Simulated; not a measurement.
# The (100) face of CsCl-type SrCd (6-atom slab): surface electronic structure

How far below the vacuum do the levels of the (100) face of CsCl-type SrCd (6-atom slab) lie, and where along the normal do they sit?

Program: an electronic-structure code. Level of theory: DFT, PBEsol, plane-wave PAW, default files, scalar-relativistic, in the first sound run; inputs show where later runs differ. Results are calculated unless marked as measured.

### 1. Starting point

The cell holds 6 atoms: 3 Cd and 3 Sr. Cell: a = 4.003 Å, b = 4.003 Å, c = 23.008 Å, α = 90.0°, β = 90.0°, γ = 90.0°. It derives from SrCd. How the cell was made: stoichiometric; faces unlike. Regions: L1, 1 atom (1 Cd); L2, 1 atom (1 Sr); L3, 1 atom (1 Cd); mid, 1 atom (1 Sr); rest, 2 atoms (1 Cd and 1 Sr). Vacuum lies along c.

### 2. Relaxation

Levels and vacuum steps follow bond lengths, so the atoms are relaxed first. 3 atoms are held to stand for the bulk. A dipole correction cancels the field between unlike faces.

File input.yaml:

```yaml
crystal:
  lattice:
    - [4.003, 0.0, 0.0]
    - [0.0, 4.003, 0.0]
    - [0.0, 0.0, 23.0075]
  atoms:
    - { symbol: Cd, position: [1.0, 1.0, 0.717483429] }
    - { symbol: Sr, position: [0.5, 0.5, 0.630490058] }
    - { symbol: Cd, position: [1.0, 1.0, 0.543496686] }
    - { symbol: Sr, position: [0.5, 0.5, 0.456503314] }
    - { symbol: Cd, position: [1.0, 1.0, 0.369509942] }
    - { symbol: Sr, position: [0.5, 0.5, 0.282516571] }
kpoints:
  mp_grid: { grid: [8, 8, 1] }
scf:
  occupations: { method: fermi_dirac, width: 0.05 }
  n_extra_bands: 8
hamiltonian:
  xc: pbesol
  pseudopotentials: { kind: paw }
output:
  forces: true
  write_potential: true
  volumetric_format: []
efield:
  axis: 3
  dipole_correction: true
relax:
  f_tol: 0.03
  max_steps: 45
  constraints: [{ sites: [3, 4, 5] }]
```

The run is started by

```sh
dft run input.yaml --threads 4 --pin off --max-ram 8192MiB --backend cpu --events-out ev --progress --plain --runs-dir out
```

Numbers of over 12 decimals in the logs are rounded to 6 here.

What it wrote:

```text
scf.n_extra_bands = 8 over 45 filled bands (N_el = 90.0): the run solves 53 bands
Engine: dft, aarch64-unknown-linux-gnu
Pseudopotentials: kind: paw
Pseudopotential: Cd, paw, valence charge 20, recommended cutoff 420 eV (normal), Cd.paw
Pseudopotential: Sr, paw, valence charge 10, recommended cutoff 420 eV (normal), Sr.paw
Functional definition: PBEsol
  exchange = pbesol_x
  correlation = pbesol_c
Crystal: 6 atoms, lattice volume = 368.672 Å³
Basis set: ecut = 420 eV, 7181 PW (Γ), exchange–correlation on 54×54×320 points (8 copies of the dense FFT grid, shifted against one another)
Bands: 53, of which v1, the nominal top of the filled ones, is band 45 counted from 1 (44 counted from 0)
Symmetry: 8 space group operations
Space group: P4mm (ITA 99), of the structure as read, at distance tolerance 7.2e-5 Å
k-points: 15 of 64
Non-local potential: Cd, projectors of the file, l = 0: 3, l = 1: 2, l = 2: 2, l = 3: 1
Non-local potential: Sr, projectors of the file, l = 0: 3, l = 1: 2, l = 2: 2
PAW form: soft (Blöchl's): semilocal exchange-correlation on the pseudo side does not see the compensation charge
PAW frozen core: Cd, regenerated for the run's functional, and the local potential with it (the file was generated under x = pbe(κ = 0.804, μ = 0.219515), c = pbe(β = 0.066725))
PAW frozen core: Sr, regenerated for the run's functional, and the local potential with it (the file was generated under x = pbe(κ = 0.804, μ = 0.219515), c = pbe(β = 0.066725))
PAW one-centre angular grid: Cd, 590 points (default); XC on 64 Gauss nodes
PAW one-centre angular grid: Sr, 110 points (default); XC on 64 Gauss nodes
Initial density: superposition of atomic densities (neutral atoms: chi_scale 0, normalization atom), corrected by the library's trained network
Initial wavefunctions: pseudopotential atomic-orbital guess
Functional: x = pbesol(κ = 0.804, μ = 0.123457), c = pbesol(β = 0.046)
SCF iter   1: F=—  HF=-35029.283007 eV  |F-HF|=—  |Δ(HF+E_count)|=         —  Δρ=2.38e-3  dr2=2.14e-1  ethr=1.77e-3  p=-0.091 e·Å  D=-4.47e-2 V/Å  ΔV_dip=1.03 eV  dr2_dipole=1.81e-2  V_vac-E_F(+/−)=3.77/2.74 eV  ⟨swp⟩=14.1  Hψ=3956  notcnv=0
efield: sawtooth ramp at fractional position 0.9500 (placed from the atoms, in the widest stretch of the axis that holds none; the zero of the levels goes with the place), width 0.1000; the density the first Hamiltonian is built on has a dipole p = -0.091 e·Å; the dipole correction subtracts the counter field D = -4.47e-2 V/Å, which shifts the + side's vacuum level by +1.03 eV against the − side's; the planar-averaged density in the ramp window peaks in size at 1.2e-4 e/Å³
preconditioner: auto → LDOS  [metal: Δε(μ)=0.018 eV  Ē_g=11.513 eV  σ=0.050 eV  W_gap=0.09  n_scr=58 (ndim 8)  ℏωp=15.0 eV  f_vac=0.416  D(μ)=4.59/eV (n_scr^D=10)  β→1.0]
SCF iter   2: F=—  HF=-35029.281382 eV  |F-HF|=—  |Δ(HF+E_count)|=   1.62e-3  Δρ=2.56e-3  dr2=3.40e-2  ethr=2.38e-4  p=-0.077 e·Å  D=-3.80e-2 V/Å  ΔV_dip=0.87 eV  dr2_dipole=1.40e-2  V_vac-E_F(+/−)=3.73/2.86 eV  ⟨swp⟩=3.0  Hψ=1411  notcnv=0  defer=3
SCF iter   3: F=—  HF=-35029.275804 eV  |F-HF|=—  |Δ(HF+E_count)|=   5.58e-3  Δρ=1.02e-3  dr2=6.23e-3  ethr=3.78e-5  p=-0.082 e·Å  D=-4.05e-2 V/Å  ΔV_dip=0.93 eV  dr2_dipole=5.18e-4  V_vac-E_F(+/−)=3.72/2.78 eV  ⟨swp⟩=2.5  Hψ=1476  notcnv=0  defer=3
SCF iter   4: F=—  HF=-35029.274939 eV  |F-HF|=—  |Δ(HF+E_count)|=   8.65e-4  Δρ=1.92e-4  dr2=7.47e-4  ethr=6.93e-6  p=-0.083 e·Å  D=-4.08e-2 V/Å  ΔV_dip=0.94 eV  dr2_dipole=7.46e-5  V_vac-E_F(+/−)=3.71/2.77 eV  ⟨swp⟩=2.1  Hψ=1138  notcnv=0  defer=3
SCF iter   5: F=—  HF=-35029.274879 eV  |F-HF|=—  |Δ(HF+E_count)|=   5.97e-5  Δρ=5.40e-5  dr2=2.80e-5  ethr=8.30e-7  p=-0.083 e·Å  D=-4.05e-2 V/Å  ΔV_dip=0.93 eV  dr2_dipole=1.02e-6  V_vac-E_F(+/−)=3.70/2.76 eV  ⟨swp⟩=1.9  Hψ=848  notcnv=0  defer=3
SCF iter   6: F=-35029.274875 eV  HF=-35029.274878 eV  |F-HF|=3.73e-6  |Δ(HF+E_count)|=   1.08e-6  Δρ=2.55e-5  dr2=5.25e-6  ethr=2.50e-8  p=-0.082 e·Å  D=-4.03e-2 V/Å  ΔV_dip=0.93 eV  dr2_dipole=1.03e-6  V_vac-E_F(+/−)=3.69/2.76 eV  ⟨swp⟩=12.8  Hψ=7992  notcnv=0
WARN: efield: at this solve's end the planar-averaged density reaches 1.71e-4 e/Å³ inside the ramp window [0.9065, 0.0935] (bound 1e-5 e/Å³); the window's nearer edge stands 4.35 Å from this solve's nearest atom along the axis. Its work functions, free energy, forces, stress, dipole, levels and responses can be off, and this figure does not tell by how much. The cell may have no vacuum along `efield.axis`. A short vacuum, a low `basis.ecutwfc` or `basis.ecutrho_ratio` and negative occupations (`scf.occupations.method`) can put density there. See the manual's quickstart, § The vacuum guard
SCF 1 converged in 6 iterations: F = -35029.274875 eV  dr2 = 5.25e-6
  greatest PAW one-centre occupation: 1.000 electrons in one spin orbital (limit 2), on the Cd atom at site 4 (counted from 0), in its partial waves of l = 0
relax step   1: F+E_penalty+E_count = -35029.27487465 eV  Δ(F+E_penalty+E_count) = +0.000e0 eV  max|allowed force component| = 8.763e-2 eV/Å  Δτ_max = 0.0000 Å  (6 SCF iters, dr2 threshold 2.25e-5 eV, accepted)
Initial density: handed on by an earlier stage of this run
Initial wavefunctions: those handed on with the density
iter 1 solved again at ethr=1.18e-6 eV; its pass at ethr=3.10e-3 eV (dr2=1.06e-3 eV) is discarded
SCF iter   1: F=—  HF=-35029.277437 eV  |F-HF|=—  |Δ(HF+E_count)|=         —  Δρ=3.04e-4  dr2=2.86e-3  ethr=1.18e-6  p=-0.082 e·Å  D=-4.03e-2 V/Å  ΔV_dip=0.93 eV  dr2_dipole=1.77e-3  V_vac-E_F(+/−)=3.70/2.77 eV  ⟨swp⟩=2.9  Hψ=2250  notcnv=0  defer=4
efield: sawtooth ramp at fractional position 0.9500 (handed on by an earlier solve), width 0.1000; the density the first Hamiltonian is built on has a dipole p = -0.082 e·Å; the dipole correction subtracts the counter field D = -4.03e-2 V/Å, which shifts the + side's vacuum level by +0.93 eV against the − side's; the planar-averaged density in the ramp window peaks in size at 1.7e-4 e/Å³
eigensolver tolerance schedule calibrated: the retry pair's looser diagonalisation under-reported the residual by θ = 0.63 (0.18/decade); ethr = c·dr2/N_el runs at the constant in force after the calibration composes with the one it found (an armed cap, an earlier calibration), c = 2.9e-2
preconditioner: auto → LDOS  [metal: Δε(μ)=0.056 eV  Ē_g=11.576 eV  σ=0.050 eV  W_gap=0.27  n_scr=58 (ndim 8)  ℏωp=15.0 eV  f_vac=0.420  D(μ)=4.82/eV (n_scr^D=10)  β→1.0]
[...]
WARN: efield: at this solve's end the planar-averaged density reaches 1.72e-4 e/Å³ inside the ramp window [0.9065, 0.0935] (bound 1e-5 e/Å³); the window's nearer edge stands 4.35 Å from this solve's nearest atom along the axis. Its work functions, free energy, forces, stress, dipole, levels and responses can be off, and this figure does not tell by how much. The cell may have no vacuum along `efield.axis`. A short vacuum, a low `basis.ecutwfc` or `basis.ecutrho_ratio` and negative occupations (`scf.occupations.method`) can put density there. See the manual's quickstart, § The vacuum guard
SCF 2 converged in 7 iterations: F = -35029.277575 eV  dr2 = 2.65e-8
relax step   2: F+E_penalty+E_count = -35029.27757508 eV  Δ(F+E_penalty+E_count) = -2.700e-3 eV  max|allowed force component| = 5.333e-2 eV/Å  Δτ_max = 0.0373 Å  (7 SCF iters, accepted)
SCF iter   1: F=—  HF=-35029.278865 eV  |F-HF|=—  |Δ(HF+E_count)|=         —  Δρ=5.55e-4  dr2=2.02e-3  ethr=1.30e-4  p=-0.082 e·Å  D=-4.05e-2 V/Å  ΔV_dip=0.93 eV  dr2_dipole=1.38e-4  V_vac-E_F(+/−)=3.71/2.78 eV  ⟨swp⟩=4.9  Hψ=1668  notcnv=0  defer=4
efield: sawtooth ramp at fractional position 0.9500 (handed on by an earlier solve), width 0.1000; the density the first Hamiltonian is built on has a dipole p = -0.082 e·Å; the dipole correction subtracts the counter field D = -4.05e-2 V/Å, which shifts the + side's vacuum level by +0.93 eV against the − side's; the planar-averaged density in the ramp window peaks in size at 1.7e-4 e/Å³
preconditioner: auto → LDOS  [metal: Δε(μ)=0.068 eV  Ē_g=11.580 eV  σ=0.050 eV  W_gap=0.33  n_scr=58 (ndim 8)  ℏωp=15.0 eV  f_vac=0.423  D(μ)=4.74/eV (n_scr^D=10)  β→1.0]
SCF iter   2: F=—  HF=-35029.279270 eV  |F-HF|=—  |Δ(HF+E_count)|=   4.05e-4  Δρ=5.85e-4  dr2=4.96e-3  ethr=2.25e-6  p=-0.084 e·Å  D=-4.11e-2 V/Å  ΔV_dip=0.95 eV  dr2_dipole=2.05e-3  V_vac-E_F(+/−)=3.73/2.78 eV  ⟨swp⟩=2.3  Hψ=1619  notcnv=0  defer=4
SCF iter   3: F=—  HF=-35029.278823 eV  |F-HF|=—  |Δ(HF+E_count)|=   4.48e-4  Δρ=1.31e-4  dr2=1.11e-3  ethr=2.25e-6  p=-0.084 e·Å  D=-4.12e-2 V/Å  ΔV_dip=0.95 eV  dr2_dipole=5.88e-4  V_vac-E_F(+/−)=3.73/2.78 eV  ⟨swp⟩=2.0  Hψ=1413  notcnv=0  defer=4
SCF iter   4: F=—  HF=-35029.278876 eV  |F-HF|=—  |Δ(HF+E_count)|=   5.31e-5  Δρ=3.29e-4  dr2=3.53e-4  ethr=1.24e-6  p=-0.084 e·Å  D=-4.14e-2 V/Å  ΔV_dip=0.95 eV  dr2_dipole=5.59e-5  V_vac-E_F(+/−)=3.73/2.78 eV  ⟨swp⟩=2.0  Hψ=1408  notcnv=0  defer=4
SCF iter   5: F=—  HF=-35029.278757 eV  |F-HF|=—  |Δ(HF+E_count)|=   1.18e-4  Δρ=3.12e-5  dr2=2.80e-5  ethr=3.92e-7  p=-0.084 e·Å  D=-4.14e-2 V/Å  ΔV_dip=0.95 eV  dr2_dipole=2.36e-5  V_vac-E_F(+/−)=3.73/2.78 eV  ⟨swp⟩=2.0  Hψ=1437  notcnv=0  defer=4
SCF iter   6: F=—  HF=-35029.279091 eV  |F-HF|=—  |Δ(HF+E_count)|=   3.34e-4  Δρ=1.47e-5  dr2=4.00e-6  ethr=3.11e-8  p=-0.084 e·Å  D=-4.13e-2 V/Å  ΔV_dip=0.95 eV  dr2_dipole=2.43e-6  V_vac-E_F(+/−)=3.73/2.78 eV  ⟨swp⟩=2.0  Hψ=891  notcnv=0  defer=4
SCF iter   7: F=—  HF=-35029.279091 eV  |F-HF|=—  |Δ(HF+E_count)|=   2.77e-7  Δρ=3.16e-6  dr2=1.33e-7  ethr=4.45e-9  p=-0.084 e·Å  D=-4.13e-2 V/Å  ΔV_dip=0.95 eV  dr2_dipole=1.13e-7  V_vac-E_F(+/−)=3.73/2.78 eV  ⟨swp⟩=2.0  Hψ=963  notcnv=0  defer=4
SCF iter   8: F=-35029.279091 eV  HF=-35029.279091 eV  |F-HF|=2.12e-8  |Δ(HF+E_count)|=   9.25e-9  Δρ=1.33e-6  dr2=2.21e-8  ethr=1.11e-10  p=-0.084 e·Å  D=-4.13e-2 V/Å  ΔV_dip=0.95 eV  dr2_dipole=2.11e-11  V_vac-E_F(+/−)=3.73/2.78 eV  ⟨swp⟩=10.9  Hψ=5754  notcnv=0
WARN: efield: at this solve's end the planar-averaged density reaches 1.73e-4 e/Å³ inside the ramp window [0.9065, 0.0935] (bound 1e-5 e/Å³); the window's nearer edge stands 4.35 Å from this solve's nearest atom along the axis. Its work functions, free energy, forces, stress, dipole, levels and responses can be off, and this figure does not tell by how much. The cell may have no vacuum along `efield.axis`. A short vacuum, a low `basis.ecutwfc` or `basis.ecutrho_ratio` and negative occupations (`scf.occupations.method`) can put density there. See the manual's quickstart, § The vacuum guard
SCF 3 converged in 8 iterations: F = -35029.279091 eV  dr2 = 2.21e-8
relax step   3: F+E_penalty+E_count = -35029.27909093 eV  Δ(F+E_penalty+E_count) = -1.516e-3 eV  max|allowed force component| = 4.945e-3 eV/Å  Δτ_max = 0.0762 Å  (8 SCF iters, accepted)
NSCF: frozen V_eff on 15 k-points
the search or the solves at the SCF's close seem to have found levels that the self-consistency loop had missed (the run counts 1). By its estimate they hold under 1e-12 electrons; where the run keeps them, the occupations were computed again with them
WARN: The output density's exchange-correlation potential varies sharply where the density is thin. Do not read a vacuum level from v_tot or v_xc, or from such a field of the output density. On a cell that repeats whose density bears no net charge and no dipole along the vacuum's axis use v_es (v_loc + v_h of the components); under efield.dipole_correction with no amplitude use v_es + v_field, which holds any externa [...]
SCF converged after 8 iterations
Free energy (F): -35029.279091 eV
Harris-Foulkes:  -35029.279091 eV  (|F-HF|=2.12e-8)
Internal energy: -35029.239780 eV  (E = F + TS)
E sigma→0 (E₀):  -35029.259435 eV
Entropy (-TS):   -0.039311 eV (-6.552 meV/atom)
Fermi energy:    3.339432 eV
Dipole field:    D = -0.041274 V/Å  (p = -0.084092 e·Å, saw-weighted, corrected)
Work function:   Φ+ = 3.7290 eV   Φ− = 2.7778 eV (in doubt: plateau slope 1.6e-2 eV/Å)
Levels:          The Fermi level and band energies are counted from a zero that moves with the ramp; work functions are not
Vacuum region:   at the solve's end the planar-averaged density reaches 1.73e-4 e/Å³ inside the ramp window [0.9065, 0.0935] (bound 1e-5 e/Å³)
--- Per-component energies (eV) ---
  E_band       = -2286.094887
  E_kinetic    = 2244.924291
  E_local      = -55588.295869  (includes V_loc(G=0)·N_el)
  E_nonlocal   = 714.681793
  E_hartree    = 26610.856032
  E_xc         = -1037.351829
  E_vxc        = -1142.295861  (∫ρ·V_xc dr)
  E_paw        = -19970.754278  (= ΣΔE_a)
  E_vpaw       = -1737.927503  (= ΣTr[D̂ρ^β])
  E_aug_tail   = 0.000032  (compensation charges beyond the density's cutoff)
  E_efield     = 0.001735  (sawtooth field / dipole correction)
  E_vefield    = 1.127876  (∫n·V_field dr)
  E_ewald      = 11995.269391
  E_core_change = 1.428921  (= ΣΔE_core)
  E_smearing   = -0.039311  (= −TS)
  E_closure    = -0.000000  (closes the sum)
  Σ components = -35029.279091   (vs F -35029.279091, Δ=0.00e0)
--- Forces (eV/Å), atoms counted from 1 ---
  atom   1  Cd     0.00000000     0.00000000     0.00494509
  atom   2  Sr    -0.00000000     0.00000000     0.00235855
  atom   3  Cd    -0.00000000     0.00000000    -0.00335427
  atom   4  Sr     0.00000000     0.00000000    -0.07502870
  atom   5  Cd     0.00000000     0.00000000    -0.15252390
  atom   6  Sr     0.00000000     0.00000000     0.22372811
  max |Σ_I F_I| component: 1.25e-4 eV/Å
--- Band table (eV; the first three rows and the last of 15) ---
  k-point 0: bands = [... 41 lower, -0.6890, 1.2167, 2.5096, 3.6662, 4.3665, 4.4785, 4.5939, 4.8946, ... 4 higher]
  k-point 1: bands = [... 41 lower, -0.5853, 1.3996, 2.6292, 3.7569, 4.3100, 4.4525, 4.4845, 4.8719, ... 4 higher]
  k-point 2: bands = [... 41 lower, -0.3057, 1.9147, 2.8792, 3.2991, 3.7670, 4.0639, 4.3834, 4.6575, ... 4 higher]
  k-point 14: bands = [... 41 lower, 1.8968, 2.6121, 2.6121, 2.9721, 2.9721, 3.3851, 3.5793, 3.5793, ... 4 higher]
--- Relaxed structure (3 steps of the walk, 3 accepted, 0 SCFs on fresh bases) ---
  F+E_penalty+E_count = -35029.27909093 eV   max|allowed force component| = 4.945e-3 eV/Å
  atoms:
    - { symbol: Cd, position: [1.0, 1.0, 0.712552] }
    - { symbol: Sr, position: [0.5, 0.5, 0.629738] }
    - { symbol: Cd, position: [1.0, 1.0, 0.542762] }
    - { symbol: Sr, position: [0.5, 0.5, 0.456503] }
    - { symbol: Cd, position: [1.0, 1.0, 0.369510] }
    - { symbol: Sr, position: [0.5, 0.5, 0.282517] }
```

The job ended after 17 s (4 threads of Arm Neoverse V2, shared host; peak memory 0.87 GiB).

The steps of the relaxation:

| step | energy less that of the first step (eV) | largest force component (eV/Å) |
| --- | --- | --- |
| 1 | 0.0000 | 0.0876 |
| 2 | -0.0027 | 0.0533 |
| 3 | -0.0042 | 0.0049 |

The run keeps the 8 symmetry operations that it works with, so distortions that break them were not tested.

The atoms that moved most (Å):

| atom | dx | dy | dz | length |
| --- | --- | --- | --- | --- |
| Cd1 | 0.000 | 0.000 | -0.113 | 0.113 |
| Sr2 | 0.000 | 0.000 | -0.017 | 0.017 |
| Cd3 | 0.000 | 0.000 | -0.017 | 0.017 |

The relaxed structure:

```cif
data_structure
_symmetry_space_group_name_H-M 'P 1'
_symmetry_Int_Tables_number 1
_cell_length_a 4.0030
_cell_length_b 4.0030
_cell_length_c 23.0075
_cell_angle_alpha 90.000
_cell_angle_beta 90.000
_cell_angle_gamma 90.000
_cell_volume 368.67
loop_
_atom_site_label
_atom_site_type_symbol
_atom_site_fract_x
_atom_site_fract_y
_atom_site_fract_z
_atom_site_occupancy
Cd1 Cd 0.00000 0.00000 0.71255 1
Sr2 Sr 0.50000 0.50000 0.62974 1
Cd3 Cd 0.00000 0.00000 0.54276 1
Sr4 Sr 0.50000 0.50000 0.45650 1
Cd5 Cd 0.00000 0.00000 0.36951 1
Sr6 Sr 0.50000 0.50000 0.28252 1
```

Numbers from this step:

```
free energy               : -35029.2791 eV
energy at zero smearing   : -35029.2594 eV
smearing term TS          : 0.03931 eV
Fermi energy              : 3.339 eV
symmetry operations       : 8
work function, upper face : 3.729 eV
work function, lower face : 2.777 eV
```

The relaxation ends 0.7 meV an atom lower, with a largest force component of 0.0049 eV/Å on the free atoms.

(Continued in part 2 of 5.)

[Logs are printed without paths, hosts, clocks, repeated set-up lines and the standing remarks that a program may print on its own settings, such as how far it seeks lower states.]

[Hosts, paths, dates, database ids (printed as entryN), source tags and the programs' standing remarks are cut or masked in the printed files.]

[Maps of the electrostatic potential energy from the program leave out the sawtooth potential of an applied field or a dipole correction, so their vacuum need not be flat; work functions include it.]
